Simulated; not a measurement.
# Li3VO4 (Pmn2_1): the host for defect calculations, part 3 of 3

Aim: the runs on the perfect crystal Li3VO4 (Pmn2_1) that a defect calculation needs first.

Plane-wave PAW DFT, LDA; single point of the host's primitive cell on a dense mesh (the session's first sound run).

So far: The structure; Primitive cell on a dense mesh; Self-consistent run; Defect free supercell relaxed from its symmetric sites.

### 5. Defect free supercell relaxed from displaced atoms

This step: plane-wave PAW DFT, LDA; relaxation of the defect-free supercell from random displacements, a test of the host's stability.

Contents of pristine.rattled/input.yaml:

```yaml
crystal:
  lattice:
    - [-6.1884963874, 5.3281040998, 4.8145778224]
    - [6.1884963874, -5.3281040998, 4.8145778224]
    - [6.1884963874, 5.3281040998, -4.8145778224]
  atoms:
    - { symbol: Li, position: [0.3390208101, 0.1291448811, 0.4573009306] }
    - { symbol: Li, position: [0.3390208101, 0.6291448811, 0.9573009306] }
    - { symbol: Li, position: [0.8390208101, 0.1291448811, 0.9573009306] }
    - { symbol: Li, position: [0.8390208101, 0.6291448811, 0.4573009306] }
    - { symbol: Li, position: [0.4218439505, 0.3817198795, 0.2926990694] }
    - { symbol: Li, position: [0.4218439505, 0.8817198795, 0.7926990694] }
    - { symbol: Li, position: [0.9218439505, 0.3817198795, 0.7926990694] }
    - { symbol: Li, position: [0.9218439505, 0.8817198795, 0.2926990694] }
    - { symbol: Li, position: [0.4218439505, 0.1291448811, 0.040124071] }
    - { symbol: Li, position: [0.4218439505, 0.6291448811, 0.540124071] }
    - { symbol: Li, position: [0.9218439505, 0.1291448811, 0.540124071] }
    - { symbol: Li, position: [0.9218439505, 0.6291448811, 0.040124071] }
    - { symbol: Li, position: [0.3390208101, 0.3817198795, 0.709875929] }
    - { symbol: Li, position: [0.3390208101, 0.8817198795, 0.209875929] }
    - { symbol: Li, position: [0.8390208101, 0.3817198795, 0.209875929] }
    - { symbol: Li, position: [0.8390208101, 0.8817198795, 0.709875929] }
    - { symbol: Li, position: [0.090324451, 0.2556451898, 0.3346792611] }
    - { symbol: Li, position: [0.090324451, 0.7556451898, 0.8346792611] }
    - { symbol: Li, position: [0.590324451, 0.2556451898, 0.8346792611] }
    - { symbol: Li, position: [0.590324451, 0.7556451898, 0.3346792611] }
    - { symbol: Li, position: [0.1709659287, 0.2556451898, 0.9153207389] }
    - { symbol: Li, position: [0.1709659287, 0.7556451898, 0.4153207389] }
    - { symbol: Li, position: [0.6709659287, 0.2556451898, 0.4153207389] }
    - { symbol: Li, position: [0.6709659287, 0.7556451898, 0.9153207389] }
    - { symbol: V, position: [0.0852151253, 0.0007487809, 0.0844663444] }
    - { symbol: V, position: [0.0852151253, 0.5007487809, 0.5844663444] }
    - { symbol: V, position: [0.5852151253, 0.0007487809, 0.5844663444] }
    - { symbol: V, position: [0.5852151253, 0.5007487809, 0.0844663444] }
    - { symbol: V, position: [0.1662824365, 0.0007487809, 0.6655336556] }
    - { symbol: V, position: [0.1662824365, 0.5007487809, 0.1655336556] }
    - { symbol: V, position: [0.6662824365, 0.0007487809, 0.1655336556] }
    - { symbol: V, position: [0.6662824365, 0.5007487809, 0.6655336556] }
    - { symbol: O, position: [0.2160080819, 0.1691663873, 0.2739081917] }
    - { symbol: O, position: [0.2160080819, 0.6691663873, 0.7739081917] }
    - { symbol: O, position: [0.7160080819, 0.1691663873, 0.7739081917] }
    - { symbol: O, position: [0.7160080819, 0.6691663873, 0.2739081917] }
    - { symbol: O, position: [0.4099699369, 0.3243598766, 0.0856100603] }
    - { symbol: O, position: [0.4099699369, 0.8243598766, 0.5856100603] }
    - { symbol: O, position: [0.9099699369, 0.3243598766, 0.5856100603] }
    - { symbol: O, position: [0.9099699369, 0.8243598766, 0.0856100603] }
    - { symbol: O, position: [0.2160080819, 0.4420998901, 0.5468416946] }
    - { symbol: O, position: [0.2160080819, 0.9420998901, 0.0468416946] }
    - { symbol: O, position: [0.7160080819, 0.4420998901, 0.0468416946] }
    - { symbol: O, position: [0.7160080819, 0.9420998901, 0.5468416946] }
    - { symbol: O, position: [0.1452581956, 0.4420998901, 0.9760918083] }
    - { symbol: O, position: [0.1452581956, 0.9420998901, 0.4760918083] }
    - { symbol: O, position: [0.6452581956, 0.4420998901, 0.4760918083] }
    - { symbol: O, position: [0.6452581956, 0.9420998901, 0.9760918083] }
    - { symbol: O, position: [0.1452581956, 0.1691663873, 0.7031583054] }
    - { symbol: O, position: [0.1452581956, 0.6691663873, 0.2031583054] }
    - { symbol: O, position: [0.6452581956, 0.1691663873, 0.2031583054] }
    - { symbol: O, position: [0.6452581956, 0.6691663873, 0.7031583054] }
    - { symbol: O, position: [0.3726574072, 0.0550131146, 0.8176442926] }
    - { symbol: O, position: [0.3726574072, 0.5550131146, 0.3176442926] }
    - { symbol: O, position: [0.8726574072, 0.0550131146, 0.3176442926] }
    - { symbol: O, position: [0.8726574072, 0.5550131146, 0.8176442926] }
    - { symbol: O, position: [0.487368822, 0.0550131146, 0.4323557074] }
    - { symbol: O, position: [0.487368822, 0.5550131146, 0.9323557074] }
    - { symbol: O, position: [0.987368822, 0.0550131146, 0.9323557074] }
    - { symbol: O, position: [0.987368822, 0.5550131146, 0.4323557074] }
    - { symbol: O, position: [0.4887498163, 0.3243598766, 0.6643899397] }
    - { symbol: O, position: [0.4887498163, 0.8243598766, 0.1643899397] }
    - { symbol: O, position: [0.9887498163, 0.3243598766, 0.1643899397] }
    - { symbol: O, position: [0.9887498163, 0.8243598766, 0.6643899397] }
basis:
  ecutwfc: 700
  xc_grid: 2
hamiltonian:
  xc: lda
kpoints:
  mp_grid: { grid: [1, 1, 1] }
scf:
  occupations: { method: fermi_dirac, width: 0.01 }
  max_iter: 80
output:
  forces: true
relax:
  f_tol: 0.01
  max_steps: 120
  random_displacement: { amplitude: 0.08, seed: 57 }
checkpoint:
  write: "../pristine.rattled.run"
  compress: false
  write_wavefunctions: false
  write_every: 100000
```

On the command line:

```sh
$ dft run input.yaml --threads 4 --pin off --max-ram 7536MiB --backend cpu --events-out ev --progress --plain --runs-dir out
```

Numbers of over 12 decimals in the logs are rounded to 6 here.

The log of the run:

```text
[...]
Crystal: 64 atoms, lattice volume = 635.003 Å³
Basis set: ecut = 700 eV, 26733 PW (Γ), exchange–correlation on 180×180×180 points (8 copies of the dense FFT grid, shifted against one another)
Bands: 248, of which v1, the nominal top of the filled ones, is band 184 counted from 1 (183 counted from 0)
Symmetry: 1 space group operations
k-points: 1
[...]
SCF iter   1: F=—  HF=-45563.307516 eV  |F-HF|=—  |Δ(HF+E_count)|=         —  Δρ=1.59e-2  dr2=1.46e0  ethr=1.77e-3  ⟨swp⟩=6.0  Hψ=830  notcnv=0  defer=40
[...]
SCF iter  12: F=-45562.842941 eV  HF=-45562.842941 eV  |F-HF|=9.84e-8  |Δ(HF+E_count)|=   8.03e-7  Δρ=5.10e-6  dr2=1.96e-7  ethr=6.79e-10  ⟨swp⟩=2.0  Hψ=720  notcnv=0
SCF 1 converged in 12 iterations: F = -45562.842941 eV  dr2 = 1.96e-7
[...]
relax step   1: F+E_penalty+E_count = -45562.84294102 eV  Δ(F+E_penalty+E_count) = +0.000e0 eV  max|allowed force component| = 5.107e0 eV/Å  Δτ_max = 0.0000 Å  (12 SCF iters, dr2 threshold 2.50e-6 eV, accepted)
[...]
relax step   2: F+E_penalty+E_count = -45565.26162254 eV  Δ(F+E_penalty+E_count) = -2.419e0 eV  max|allowed force component| = 2.187e0 eV/Å  Δτ_max = 0.0634 Å  (8 SCF iters, dr2 threshold 1.00e-4 eV, accepted)
relax step   3: F+E_penalty+E_count = -45566.16071518 eV  Δ(F+E_penalty+E_count) = -8.991e-1 eV  max|allowed force component| = 8.738e-2 eV/Å  Δτ_max = 0.0751 Å  (8 SCF iters, dr2 threshold 1.00e-4 eV, accepted)
relax step   4: F+E_penalty+E_count = -45566.16623057 eV  Δ(F+E_penalty+E_count) = -5.515e-3 eV  max|allowed force component| = 6.304e-3 eV/Å  Δτ_max = 0.0124 Å  (8 SCF iters, dr2 threshold 4.77e-7 eV, accepted)
iter 1 solved again at ethr=3.76e-11 eV; its pass at ethr=3.10e-3 eV (dr2=1.38e-7 eV) is discarded
[...]
SCF iter   3: F=-45566.166231 eV  HF=-45566.166231 eV  |F-HF|=4.95e-10  |Δ(HF+E_count)|=   1.64e-8  Δρ=1.33e-6  dr2=1.37e-8  ethr=2.72e-11  ⟨swp⟩=2.0  Hψ=662  notcnv=0
SCF 5 converged in 3 iterations: F = -45566.166231 eV  dr2 = 1.37e-8
relax step   5: F+E_penalty+E_count = -45566.16623066 eV  Δ(F+E_penalty+E_count) = -8.842e-8 eV  max|allowed force component| = 6.310e-3 eV/Å  Δτ_max = 0.0000 Å  (3 SCF iters, accepted)
SCF converged after 3 iterations
Free energy (F): -45566.166231 eV
[...]
Internal energy: -45566.166231 eV  (E = F + TS)
E sigma→0 (E₀):  -45566.166231 eV
Fermi energy:    5.324483 eV
[...]
--- Forces (eV/Å), atoms counted from 1 ---
  atom   1  Li     0.00020328    -0.00112240    -0.00156574
  atom   2  Li     0.00024722    -0.00122027    -0.00089396
  atom   3  Li    -0.00065570     0.00007265    -0.00267307
  atom   4  Li    -0.00302493    -0.00147813    -0.00162949
  atom   5  Li     0.00023821     0.00185449    -0.00102002
  atom   6  Li     0.00283192     0.00084808    -0.00262131
  atom   7  Li     0.00041655     0.00243180    -0.00202378
  atom   8  Li     0.00240017     0.00047460    -0.00085243
  atom   9  Li    -0.00196563     0.00231425    -0.00231594
  atom  10  Li     0.00019679     0.00047381    -0.00500570
  atom  11  Li    -0.00116955    -0.00047840     0.00210948
  atom  12  Li    -0.00110865     0.00020464     0.00042218
  atom  13  Li    -0.00106168     0.00012741    -0.00284293
  atom  14  Li    -0.00220665    -0.00010168    -0.00016796
  atom  15  Li     0.00331982    -0.00183976    -0.00416031
  atom  16  Li     0.00225181    -0.00001118     0.00087871
  atom  17  Li    -0.00114293    -0.00053008     0.00147304
  atom  18  Li    -0.00027528    -0.00103807     0.00151109
  atom  19  Li    -0.00026086    -0.00211161     0.00142528
  atom  20  Li    -0.00004127    -0.00188519    -0.00016657
  atom  21  Li    -0.00073734    -0.00014977     0.00274550
  atom  22  Li     0.00195001     0.00233945    -0.00139017
  atom  23  Li     0.00052098     0.00221515     0.00092423
  atom  24  Li     0.00012865     0.00152168     0.00281043
  atom  25  V      0.00263634    -0.00171921     0.00227386
  atom  26  V     -0.00240004     0.00088628     0.00142299
  atom  27  V     -0.00287267     0.00360817     0.00448569
  atom  28  V     -0.00292319     0.00432786     0.00195673
  atom  29  V     -0.00211127     0.00060738     0.00423577
  atom  30  V      0.00045579    -0.00466224     0.00123313
  atom  31  V      0.00063712     0.00071405     0.00630975
  atom  32  V     -0.00283101    -0.00451333     0.00498079
  atom  33  O     -0.00271964    -0.00216998     0.00288534
  atom  34  O      0.00373935    -0.00100350    -0.00015304
  atom  35  O      0.00147859     0.00167798     0.00253216
  atom  36  O      0.00154546    -0.00016458     0.00216744
  atom  37  O     -0.00070458    -0.00471235    -0.00047450
  atom  38  O     -0.00220960    -0.00429552    -0.00103174
  atom  39  O      0.00160988    -0.00328156    -0.00030934
  atom  40  O     -0.00211506    -0.00097421    -0.00339043
[...]
atom  53  O      0.00170102    -0.00275900     0.00143254
  atom  54  O     -0.00020301    -0.00138130    -0.00059960
  atom  55  O     -0.00136690     0.00254331     0.00134364
  atom  56  O     -0.00006387     0.00067611    -0.00043160
  atom  57  O      0.00171461    -0.00077538    -0.00423477
  atom  58  O      0.00120900     0.00242783     0.00124752
  atom  59  O     -0.00032309     0.00252732    -0.00050850
  atom  60  O      0.00162442    -0.00138360     0.00107173
  atom  61  O     -0.00003407     0.00198462    -0.00052230
  atom  62  O      0.00032322     0.00358763    -0.00184786
  atom  63  O     -0.00166651     0.00434356     0.00205456
  atom  64  O      0.00078551     0.00063382    -0.00482924
  max |Σ_I F_I| component: 6.25e-6 eV/Å
--- Relaxed structure (5 steps of the walk, 5 accepted, 0 SCFs on fresh bases) ---
  F+E_penalty+E_count = -45566.16623066 eV   max|allowed force component| = 6.310e-3 eV/Å
  atoms:
    - { symbol: Li, position: [0.339537, 0.129645, 0.456966] }
    - { symbol: Li, position: [0.339374, 0.629548, 0.956888] }
    - { symbol: Li, position: [0.839459, 0.129678, 0.956918] }
    - { symbol: Li, position: [0.839491, 0.629718, 0.457045] }
    - { symbol: Li, position: [0.422283, 0.382259, 0.292551] }
    - { symbol: Li, position: [0.422410, 0.882259, 0.792467] }
    - { symbol: Li, position: [0.922321, 0.382297, 0.792435] }
    - { symbol: Li, position: [0.922421, 0.882278, 0.292534] }
    - { symbol: Li, position: [0.422370, 0.129683, 0.039907] }
    - { symbol: Li, position: [0.422484, 0.629769, 0.539810] }
    - { symbol: Li, position: [0.922309, 0.129511, 0.539970] }
    - { symbol: Li, position: [0.922320, 0.629630, 0.039892] }
    - { symbol: Li, position: [0.339524, 0.382420, 0.709559] }
    - { symbol: Li, position: [0.339366, 0.882295, 0.209621] }
    - { symbol: Li, position: [0.839563, 0.382294, 0.209576] }
    - { symbol: Li, position: [0.839354, 0.882112, 0.709620] }
    - { symbol: Li, position: [0.090724, 0.256156, 0.334444] }
    - { symbol: Li, position: [0.090984, 0.756291, 0.834479] }
    - { symbol: Li, position: [0.590925, 0.256226, 0.834573] }
    - { symbol: Li, position: [0.590992, 0.756360, 0.334443] }
    - { symbol: Li, position: [0.171494, 0.256225, 0.915047] }
    - { symbol: Li, position: [0.171450, 0.756204, 0.414949] }
    - { symbol: Li, position: [0.671558, 0.256323, 0.414960] }
    - { symbol: Li, position: [0.671354, 0.756168, 0.915034] }
    - { symbol: V, position: [0.085667, 0.001260, 0.084256] }
    - { symbol: V, position: [0.085691, 0.501220, 0.584205] }
    - { symbol: V, position: [0.585690, 0.001265, 0.584227] }
    - { symbol: V, position: [0.585681, 0.501240, 0.084275] }
    - { symbol: V, position: [0.166794, 0.001320, 0.665277] }
    - { symbol: V, position: [0.166717, 0.501257, 0.165193] }
    - { symbol: V, position: [0.666558, 0.001148, 0.165179] }
    - { symbol: V, position: [0.666663, 0.501195, 0.665264] }
    - { symbol: O, position: [0.216430, 0.169765, 0.273615] }
    - { symbol: O, position: [0.216574, 0.669788, 0.773510] }
    - { symbol: O, position: [0.716466, 0.169812, 0.773521] }
    - { symbol: O, position: [0.716532, 0.669821, 0.273564] }
    - { symbol: O, position: [0.410612, 0.324985, 0.085497] }
    - { symbol: O, position: [0.410551, 0.825014, 0.585367] }
    - { symbol: O, position: [0.910611, 0.324913, 0.585374] }
    - { symbol: O, position: [0.910518, 0.824990, 0.085367] }
    - { symbol: O, position: [0.216562, 0.442834, 0.546436] }
    - { symbol: O, position: [0.216520, 0.942799, 0.046549] }
    - { symbol: O, position: [0.716604, 0.442824, 0.046616] }
    - { symbol: O, position: [0.716556, 0.942724, 0.546628] }
    - { symbol: O, position: [0.145892, 0.442757, 0.975835] }
    - { symbol: O, position: [0.146064, 0.942793, 0.475968] }
    - { symbol: O, position: [0.645917, 0.442788, 0.475924] }
    - { symbol: O, position: [0.645956, 0.942793, 0.975918] }
    - { symbol: O, position: [0.146125, 0.169944, 0.702984] }
    - { symbol: O, position: [0.145907, 0.669789, 0.202935] }
    - { symbol: O, position: [0.645951, 0.169791, 0.202916] }
    - { symbol: O, position: [0.645830, 0.669708, 0.703000] }
    - { symbol: O, position: [0.373133, 0.055509, 0.817398] }
    - { symbol: O, position: [0.373156, 0.555619, 0.317285] }
    - { symbol: O, position: [0.872909, 0.055416, 0.317340] }
    - { symbol: O, position: [0.873130, 0.555605, 0.817342] }
    - { symbol: O, position: [0.488063, 0.055639, 0.432104] }
    - { symbol: O, position: [0.487833, 0.555478, 0.932130] }
    - { symbol: O, position: [0.987903, 0.055572, 0.932134] }
    - { symbol: O, position: [0.987848, 0.555502, 0.432113] }
    - { symbol: O, position: [0.489296, 0.324909, 0.664140] }
    - { symbol: O, position: [0.489069, 0.824885, 0.163963] }
    - { symbol: O, position: [0.989293, 0.324985, 0.164054] }
    - { symbol: O, position: [0.989359, 0.825076, 0.664128] }
```

It took 12 s on 4 threads of AMD EPYC 9R45, shared host; peak memory 1.5 GiB.

Relaxation path:

```
step  energy less that of the first step (eV)  largest force component (eV/Å)
   1                                   0.0000                          5.1073
   2                                  -2.4187                          2.1871
   3                                  -3.3178                          0.0874
   4                                  -3.3233                          0.0063
   5                                  -3.3233                          0.0063
```

The relaxation ends 52 meV an atom lower than the displaced start, with a largest force component of 0.0063 eV/Å.

### 6. What came out

```json
{
 "supercell relaxed in its symmetry less the displaced and relaxed one": "0.000 eV",
 "energy an atom at the zone centre alone less that on the dense mesh": "0.001 eV"
}
```

In words: Step 5: The energy fell by 3.323 eV from the randomly displaced start; the atoms end within 0.005 Å of the sites as typed, once the mean shift is taken out. The displaced cell ends within 0.01 eV of the symmetric one relaxed in its symmetry, so no lower structure shows in this supercell. All at zero temperature.

[Logs are printed without paths, hosts, clocks, repeated set-up lines and the standing remarks that a program may print on its own settings, such as how far it seeks lower states.]

[Hosts, paths, dates, database ids (printed as entryN), source tags and the programs' standing remarks are cut or masked in the printed files.]

[Runs of the host that timed out are not shown.]

[For some hosts the program warned that the k-mesh of the response run may be too coarse for force constants and the static dielectric constant; such warnings are not always shown.]
